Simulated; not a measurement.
# What other settings do to the phonons of CeMg (Pm-3m), part 2 of 2

Wanted: the effect of changed and faulty phonon settings on CeMg (Pm-3m).

DFT PBEsol, scalar-relativistic, plane waves, PAW.

So far, highest frequency on the path or at a solved wavevector (cm⁻¹): step 3 (the dispersion) 232.

### 5. Test: Gaussian smearing 0.01 eV

The change under test: Gaussian smearing 0.01 eV. Smearing changes how the states near the Fermi level or the gap screen a displacement. Against the base run the input also has a 2×2×2 q mesh.

input.yaml

```yaml
crystal:
  lattice:
    - [3.7519898605, 0.0, 0.0]
    - [0.0, 3.7519898605, 0.0]
    - [0.0, 0.0, 3.7519898605]
  atoms:
    - { symbol: Ce, position: [0.5, 0.5, 0.5] }
    - { symbol: Mg, position: [0.0, 0.0, 0.0] }
kpoints:
  mp_grid: { grid: [12, 12, 12] }
hamiltonian:
  xc: pbesol
scf:
  occupations: { method: gaussian, width: 0.01 }
output:
  eigenvalues: true
phonons:
  method: dfpt
  qmesh: [2, 2, 2]
  temperatures: { t_max: 1000, t_step: 50 }
  qpath:
    path:
      - [[0.0, 0.0, 0.0], [0.0, 0.5, 0.0], [0.5, 0.5, 0.0], [0.0, 0.0, 0.0], [0.5, 0.5, 0.5], [0.0, 0.5, 0.0]]
      - [[0.5, 0.5, 0.5], [0.5, 0.5, 0.0]]
    npoints: 10
```

Run with:

```bash
dft run input.yaml --threads 4 --pin off --max-ram 14336MiB --backend cpu --events-out ev --progress --plain --runs-dir out
```

Numbers of over 12 decimals in the logs are rounded to 6 here.

What it wrote:

```text
[...]
Crystal: 2 atoms, lattice volume = 52.818 Å³
Basis set: ecut = 420 eV, 1021 PW (Γ), exchange–correlation on 54×54×54 points (8 copies of the dense FFT grid, shifted against one another)
Bands: 21, of which v1, the nominal top of the filled ones, is band 11 counted from 1 (10 counted from 0)
Symmetry: 48 space group operations
k-points: 84 of 1728
[...]
SCF iter   1: F=—  HF=-8396.541084 eV  |F-HF|=—  |Δ(HF+E_count)|=         —  Δρ=1.45e-2  dr2=1.23e-1  ethr=1.77e-3  ⟨swp⟩=6.0  Hψ=8176  notcnv=0
[...]
SCF iter   9: F=-8396.535188 eV  HF=-8396.535188 eV  |F-HF|=0.00e0  |Δ(HF+E_count)|=  2.18e-11  Δρ=8.91e-8  dr2=2.20e-12  ethr=1.00e-12  ⟨swp⟩=9.6  Hψ=7554  notcnv=0
SCF 1 converged in 9 iterations: F = -8396.535188 eV  dr2 = 2.20e-12
[...]
SCF iter  11: F=-8396.535188 eV  HF=-8396.535188 eV  |F-HF|=0.00e0  |Δ(HF+E_count)|=  1.82e-12  Δρ=1.53e-10  dr2=4.05e-18  ethr=1.00e-12  ⟨swp⟩=1.2  Hψ=3878  notcnv=0
SCF 2 converged in 11 iterations: F = -8396.535188 eV  dr2 = 4.05e-18
[...]
SCF converged after 9 iterations
Free energy (F): -8396.535188 eV
[...]
Internal energy: -8396.535023 eV  (E = F + TS)
E sigma→0 (E₀):  -8396.535105 eV
Entropy (-TS):   -0.000165 eV (-0.083 meV/atom)
Fermi energy:    10.305684 eV
[...]
--- Band table (eV; the first three rows and the last of 84) ---
  k-point 0: bands = [... 7 lower, -6.8418, 5.2715, 9.5361, 9.5361, 10.5696, 10.5696, 10.5696, 10.5921, ... 6 higher]
  k-point 1: bands = [... 7 lower, -6.8376, 5.3835, 9.5746, 9.6097, 10.5675, 10.5720, 10.5731, 10.5731, ... 6 higher]
  k-point 2: bands = [... 7 lower, -6.8259, 5.7012, 9.6848, 9.7776, 10.5092, 10.5605, 10.5802, 10.5802, ... 6 higher]
  k-point 83: bands = [... 7 lower, -7.3138, 8.5739, 8.5739, 8.5739, 10.0243, 10.5977, 10.5977, 10.5977, ... 6 higher]
[...]
ASR residual: 8.862e-5 → 0.000e0 eV/Å²; symmetrization residual: 2.641e-8 eV/Å²
  ASR residual per site (eV/Å²): 6.41e-5 8.86e-5
  Γ frequencies (cm⁻¹): 0.00 0.00 0.00 227.60 227.60 227.60
--- Phonons (arbitrary-q DFPT): 4 irreducible q on the 2×2×2 mesh ---
[...]
interpolated dispersion: 62 rows × 6 modes
[...]
zero-point energy: 0.055261 eV/cell   skipped modes (ω ≤ 0): 5, of them read as no rigid motion or as one in doubt: 2 (5.859e-3 modes/cell left out, lowest -3.78 cm⁻¹)   left out of the sums: 1.10e-3 of the cell's modes: C_V's classical limit lies that fraction below 3 k_B per atom; for a crystal, a wire or a layer, F and S can be off by more, and a phonons.interpolated_qmesh denser along its periods is the remedy for the sampling
```

The job ended after 58 s (4 threads of Intel Xeon Platinum 8488C (Sapphire Rapids), shared host; peak memory 1.2 GiB; 3.5 min of CPU time).

This step gave:

```yaml
sum_rule_residual_before_enforcement: 8.86e-5 eV/Å²
lowest_frequency_on_the_path: -3.674 cm⁻¹
highest_frequency_on_the_path_or_at_a_solved_wavevector: 231.9 cm⁻¹
highest_optical_mode_at_the_zone_centre_no_lo_to_term: 227.6 cm⁻¹
lowest_optical_zone_centre_mode: 227.6 cm⁻¹
lowest_mode_on_the_q_mesh_acoustic_modes_at_gamma_apart: 25.8 cm⁻¹
```

Frequencies (cm⁻¹) solved at each irreducible wavevector; negative means imaginary. Frequencies by wavevector, by row:

| q in reciprocal lattice units | star | mode 1 | mode 2 | mode 3 | mode 4 | mode 5 | mode 6 |
| --- | --- | --- | --- | --- | --- | --- | --- |
| 0 0 0 | 1 | 0 | 0 | 0 | 227.6 | 227.6 | 227.6 |
| 0 0 -0.5 | 3 | 92 | 96.8 | 96.8 | 195.1 | 218.3 | 218.3 |
| 0 -0.5 -0.5 | 3 | 25.8 | 25.8 | 86.6 | 226.6 | 231.9 | 231.9 |
| -0.5 -0.5 -0.5 | 1 | 120.8 | 120.8 | 120.8 | 223.7 | 223.7 | 223.7 |

Patterns of degenerate modes are one choice out of their space. The modes at Γ (shares of kinetic energy by element, %):

| mode | frequency (cm⁻¹) | symmetry | Ce % | Mg % |
| --- | --- | --- | --- | --- |
| 1 | 0.0 | acoustic | 85 | 15 |
| 2 | 0.0 | acoustic | 85 | 15 |
| 3 | 0.0 | acoustic | 85 | 15 |
| 4 | 227.6 | T1u | 15 | 85 |
| 5 | 227.6 | T1u | 15 | 85 |
| 6 | 227.6 | T1u | 15 | 85 |

With Gaussian smearing 0.01 eV the modes at Γ move by up to 0.3 cm⁻¹.

### 6. Test: Fermi-Dirac smearing 0.025 eV

The change under test: Fermi-Dirac smearing 0.025 eV. Smearing changes how the states near the Fermi level or the gap screen a displacement. Against the base run the input also has a 2×2×2 q mesh.

Changes to input.yaml since step 5:

```diff
@@ -13,3 +13,3 @@
 scf:
-  occupations: { method: gaussian, width: 0.01 }
+  occupations: { method: fermi_dirac, width: 0.025 }
 output:
```

What it wrote:

```text
[...]
Crystal: 2 atoms, lattice volume = 52.818 Å³
Basis set: ecut = 420 eV, 1021 PW (Γ), exchange–correlation on 54×54×54 points (8 copies of the dense FFT grid, shifted against one another)
Bands: 21, of which v1, the nominal top of the filled ones, is band 11 counted from 1 (10 counted from 0)
Symmetry: 48 space group operations
k-points: 84 of 1728
[...]
SCF iter   1: F=—  HF=-8396.543440 eV  |F-HF|=—  |Δ(HF+E_count)|=         —  Δρ=1.42e-2  dr2=1.17e-1  ethr=1.77e-3  ⟨swp⟩=6.0  Hψ=8267  notcnv=0
[...]
SCF iter   9: F=-8396.537510 eV  HF=-8396.537510 eV  |F-HF|=1.82e-12  |Δ(HF+E_count)|=  5.46e-12  Δρ=6.38e-8  dr2=1.67e-12  ethr=1.00e-12  ⟨swp⟩=5.3  Hψ=5757  notcnv=0
SCF 1 converged in 9 iterations: F = -8396.537510 eV  dr2 = 1.67e-12
[...]
SCF iter  14: F=-8396.537510 eV  HF=-8396.537510 eV  |F-HF|=3.64e-12  |Δ(HF+E_count)|=  1.82e-12  Δρ=2.63e-10  dr2=2.12e-17  ethr=1.00e-12  ⟨swp⟩=1.0  Hψ=3868  notcnv=0
SCF 2 converged in 14 iterations: F = -8396.537510 eV  dr2 = 2.12e-17
[...]
SCF converged after 9 iterations
Free energy (F): -8396.537510 eV
[...]
Internal energy: -8396.531913 eV  (E = F + TS)
E sigma→0 (E₀):  -8396.534712 eV
Entropy (-TS):   -0.005597 eV (-2.798 meV/atom)
Fermi energy:    10.317567 eV
[...]
--- Band table (eV; the first three rows and the last of 84) ---
  k-point 0: bands = [... 7 lower, -6.8404, 5.2714, 9.5364, 9.5364, 10.5724, 10.5724, 10.5724, 10.5939, ... 6 higher]
  k-point 1: bands = [... 7 lower, -6.8362, 5.3834, 9.5748, 9.6099, 10.5703, 10.5738, 10.5759, 10.5759, ... 6 higher]
  k-point 2: bands = [... 7 lower, -6.8245, 5.7011, 9.6852, 9.7779, 10.5110, 10.5632, 10.5829, 10.5829, ... 6 higher]
  k-point 83: bands = [... 7 lower, -7.3125, 8.5740, 8.5740, 8.5740, 10.0260, 10.5996, 10.5996, 10.5996, ... 6 higher]
[...]
ASR residual: 4.826e-4 → 0.000e0 eV/Å²; symmetrization residual: 5.897e-7 eV/Å²
  ASR residual per site (eV/Å²): 4.83e-4 3.20e-5
  Γ frequencies (cm⁻¹): 0.00 0.00 0.00 227.46 227.46 227.46
--- Phonons (arbitrary-q DFPT): 4 irreducible q on the 2×2×2 mesh ---
[...]
interpolated dispersion: 62 rows × 6 modes
[...]
```

The job ended after 65 s (4 threads; peak memory 1.2 GiB).

This step gave:

```
sum-rule residual before enforcement                    : 4.83e-4 eV/Å²
lowest frequency on the path                            : -1.822 cm⁻¹
highest frequency on the path or at a solved wavevector : 232.7 cm⁻¹
highest optical mode at the zone centre (no LO-TO term) : 227.5 cm⁻¹
lowest optical zone-centre mode                         : 227.5 cm⁻¹
lowest mode on the q mesh (acoustic modes at Γ apart)   : 27.01 cm⁻¹
```

Frequencies (cm⁻¹) solved at each irreducible wavevector; negative means imaginary. Frequencies by wavevector, by row:

| q in reciprocal lattice units | star | mode 1 | mode 2 | mode 3 | mode 4 | mode 5 | mode 6 |
| --- | --- | --- | --- | --- | --- | --- | --- |
| 0 0 0 | 1 | 0 | 0 | 0 | 227.5 | 227.5 | 227.5 |
| 0 0 -0.5 | 3 | 91.1 | 96.7 | 96.7 | 199 | 218.3 | 218.3 |
| 0 -0.5 -0.5 | 3 | 27 | 27 | 86.5 | 226.6 | 232.7 | 232.7 |
| -0.5 -0.5 -0.5 | 1 | 120.6 | 120.6 | 120.6 | 222.5 | 222.5 | 222.5 |

Patterns of degenerate modes are one choice out of their space. Modes at Γ, with each element's share of the kinetic energy:

| mode | frequency (cm⁻¹) | symmetry | Ce % | Mg % |
| --- | --- | --- | --- | --- |
| 1 | 0.0 | acoustic | 85 | 15 |
| 2 | 0.0 | acoustic | 85 | 15 |
| 3 | 0.0 | acoustic | 85 | 15 |
| 4 | 227.5 | T1u | 15 | 85 |
| 5 | 227.5 | T1u | 15 | 85 |
| 6 | 227.5 | T1u | 15 | 85 |

With Fermi-Dirac smearing 0.025 eV the modes at Γ move by up to 0.1 cm⁻¹.

### 7. Summary of results

```yaml
highest_optical_mode_at_the_zone_centre_no_lo_to_term_base: 227 cm⁻¹
lowest_optical_zone_centre_mode_base: 227 cm⁻¹
highest_optical_mode_at_the_zone_centre_no_lo_to_term_gaussian_smearing_0p01_ev: 228 cm⁻¹
lowest_optical_zone_centre_mode_gaussian_smearing_0p01_ev: 228 cm⁻¹
highest_optical_mode_at_the_zone_centre_no_lo_to_term_fermi_dirac_smearing_0p025_ev: 227 cm⁻¹
lowest_optical_zone_centre_mode_fermi_dirac_smearing_0p025_ev: 227 cm⁻¹
```

With finite displacements in a 5×5×5 supercell the run was refused at the start: a supercell that doesn't divide the k mesh. With Gaussian smearing 0.01 eV the modes at Γ move by up to 0.3 cm⁻¹. With Fermi-Dirac smearing 0.025 eV the modes at Γ move by up to 0.1 cm⁻¹. With no gap, or one that is small against the smearing, the frequencies hang on the k mesh and the smearing, most of all near Kohn anomalies. The phonon runs are without spin polarisation, although Ce often carries a moment. The 4f shell is treated without a U, so valence and screening may be off. Spin-orbit coupling is left out, which can matter for the heavy elements here. These are harmonic frequencies at zero temperature: anharmonic shifts, linewidths and thermal expansion are left out.

[Logs are printed without paths, hosts, clocks, repeated set-up lines and the standing remarks that a program may print on its own settings, such as how far it seeks lower states.]

[Hosts, paths, dates, database ids (printed as entryN), source tags and the programs' standing remarks are cut or masked in the printed files.]
